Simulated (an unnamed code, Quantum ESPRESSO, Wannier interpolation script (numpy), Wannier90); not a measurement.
# Spin Hall response of LiPt, part 3 of 3

How well does LiPt turn a charge current into a spin current?

Quantum ESPRESSO and Wannier90; PBE, plane waves, spinors with spin–orbit coupling; Wannier interpolation.

So far. Step 9 (Berry-phase sums): The model follows the run's bands within 1.5 eV of the Fermi energy to 20 meV r.m.s. and 68 meV at worst, inside the 50 and 400 meV that were set as limits. Step 9 (Berry-phase sums): On the meshes from coarse to fine the spin Hall component z:xy at 300 K reads 274, 340 and 346 (hbar/e) S/cm. The last step changes it by about 2 %.

### Step 10. Spin Hall conductivity by postw90

Level of this step: PBE plane-wave DFT on spinors with spin-orbit coupling, PseudoDojo norm-conserving fully relativistic potentials; Wannier interpolation, rigid bands, intrinsic parts (Wannier90).

postw90 gives one component by its own formula, as a check of size and sign.

Contents of w.win:

```
(the same file with)
berry = true
berry_task = shc
shc_method = qiao
berry_kmesh = 24 24 12
shc_alpha = 1
shc_beta = 2
shc_gamma = 3
kubo_adpt_smr = false
kubo_smr_fixed_en_width = 0.05
fermi_energy_min = 13.2634
fermi_energy_max = 15.2634
fermi_energy_step = 0.1
```

Started as:

```console
OMP_NUM_THREADS=1 mpirun -n 2 postw90.x w > shc.out
```

Log:

```text
[excerpt: banners, tables of k-points and intermediate centres left out]
                                    SYSTEM
                                    ------
                              Lattice Vectors (Ang)
                    a_1     2.728000   0.000000   0.000000
                    a_2    -1.364000   2.362517   0.000000
                    a_3     0.000000   0.000000   4.226000
                   Unit Cell Volume:      27.23635  (Ang^3)
                        Reciprocal-Space Vectors (Ang^-1)
                    b_1     2.303220   1.329765  -0.000000
                    b_2     0.000000   2.659530   0.000000
                    b_3     0.000000  -0.000000   1.486793
 *----------------------------------------------------------------------------*
 |   Site       Fractional Coordinate          Cartesian Coordinate (Ang)     |
 +----------------------------------------------------------------------------+
 | li   1   0.00000   0.00000   0.50000   |    0.00000   0.00000   2.11300    |
 | pt   1   0.66667   0.33333   0.00000   |    1.36400   0.78751   0.00000    |
 *----------------------------------------------------------------------------*
 *-------------------------------- POSTW90 -----------------------------------*
 |  Number of Wannier Functions               :                26             |
 |  Number of electrons per state             :                 1             |
 |  Scissor shift applied to conduction bands :             0.000             |
 |  Number of valence bands                   :       not defined             |
 |  Fermi energy     :      21 steps from   13.263 to   15.263 eV             |
 |  Output verbosity (1=low, 5=high)          :                 1             |
 |  Timing Level (1=low, 5=high)              :                 1             |
[... cut ...]
 +----------------------------------------------------------------------------+
 | Completeness relation is fully satisfied [Eq. (B1), PRB 56, 12847 (1997)]  |
 +----------------------------------------------------------------------------+
 |                  b_k Vectors (Ang^-1) and Weights (Ang^2)                  |
 |                  ----------------------------------------                  |
 |            No.         b_k(x)      b_k(y)      b_k(z)        w_b           |
 |            ---        --------------------------------     --------        |
 +----------------------------------------------------------------------------+
 |                           b_k Directions (Ang^-1)                          |
 |                           -----------------------                          |
 |            No.           x           y           z                         |
 |            ---        --------------------------------                     |
 +----------------------------------------------------------------------------+
 Reading restart information from file w.chk :
 written on   at 19:31:57 ... done
 Reading overlaps from w.mmn in get_AA_R
 Reading spin matrices from w.spn in get_SS_R : Created
 Reading spin matrices from w.spn in get_SHC_R : Created
 Reading overlaps from w.mmn in get_SHC_R
 Properties calculated in module  b e r r y
   * Spin Hall Conductivity
     Qiao's SHC (Phys.Rev.B 98.214402)
     Fermi energy scan
 Calculation started
 Interpolation grid: 24 24 12
 Using fixed smearing
       fixed smearing width    0.050 eV
 Output data files related to Spin Hall conductivity:
   * w-shc-fermiscan.dat
 All done: postw90 exiting
```

T = 0 K, mesh [24, 24, 12]. The spin Hall conductivity, z:xy by shift of the Fermi energy, zero at the Fermi energy typed for the model:

| shift of the Fermi energy (eV) | spin Hall conductivity, z:xy ((hbar/e) S/cm) |
| --- | --- |
| -1.000 | 373 |
| -0.900 | 747 |
| -0.800 | 755 |
| -0.700 | 564 |
| -0.600 | 488 |
| -0.500 | 398 |
| -0.400 | 506 |
| -0.300 | 131 |
| -0.200 | 241 |
| -0.100 | 186 |
| 0.000 | 116 |
| 0.100 | 130 |
| 0.200 | 13.4 |
| 0.300 | -208 |
| 0.400 | -317 |
| 0.500 | 1121 |
| 0.600 | 343 |
| 0.700 | 26.8 |
| 0.800 | 125 |
| 0.900 | 130 |
| 1.000 | 227 |

The scan is centred on the Fermi energy typed for the model. At zero temperature and on this coarse mesh it is a rough check: at zero shift it gives 116, and the dense sum at 300 K gave 346 for this component. The two also damp close pairs of states differently (0.05 and 0.02 eV), which matters where spin–orbit splittings are that small.

### Step 11. By hand

The volume an atom is 13.62 Å³, and its cube root, d = 2.39 Å, serves as a length scale. One conductance quantum over that length gives (e²/h)/d = 3.874×10⁻⁵ S / 2.39×10⁻⁸ cm = 1621 S/cm. The computed 346 (ħ/e) × S/cm is 0.21 of that. For a sample with a resistivity of 50 μΩ cm (σ = 2×10⁴ S/cm, a value assumed for the example) the spin Hall angle, θ = (2e/ħ) σ_s/σ, would be 2 × 346/20000 = 3.5 %; authors who leave out the factor 2 quote half of that.

### Step 12. What came out

| Property | Result |
| --- | --- |
| spin Hall conductivity z:xy (spin:current,field) at 300 K | 346 (hbar/e) S/cm |
| Wannier functions | 26, miss along the path 20 meV r.m.s. near the Fermi energy |

**Reading.** The spin Hall conductivity z:xy is 346 (hbar/e) S/cm. Within ±1.0 eV this spin Hall component is largest in size, about 947, with the Fermi energy shifted by -0.90 eV; away from zero shift the mesh wasn't checked. The largest component of the tensor is another one, x:yz with 821 on the last mesh and 782 on the one before. The curvature on the map reaches about 41 Å². Only the intrinsic part is computed; wherever there are carriers, scattering adds side-jump and skew parts of either sign.

[Logs and program files are shortened in this print: banners, set-up blocks, solver, clock and traceback lines can be left out without a mark of their own.]

[Logs are printed without paths, hosts, clocks, repeated set-up lines and the standing remarks that a program may print on its own settings, such as how far it seeks lower states.]

[Hosts, paths, dates, database ids (printed as entryN), source tags and the programs' standing remarks are cut or masked in the printed files.]

[Where a cell is said to come from a database of computed structures, the database is the Materials Project.]

[Lattice constants of own cells that a recipe calls measured were typed without a cited source.]

[This study's Quantum ESPRESSO runs used version 7.5.]
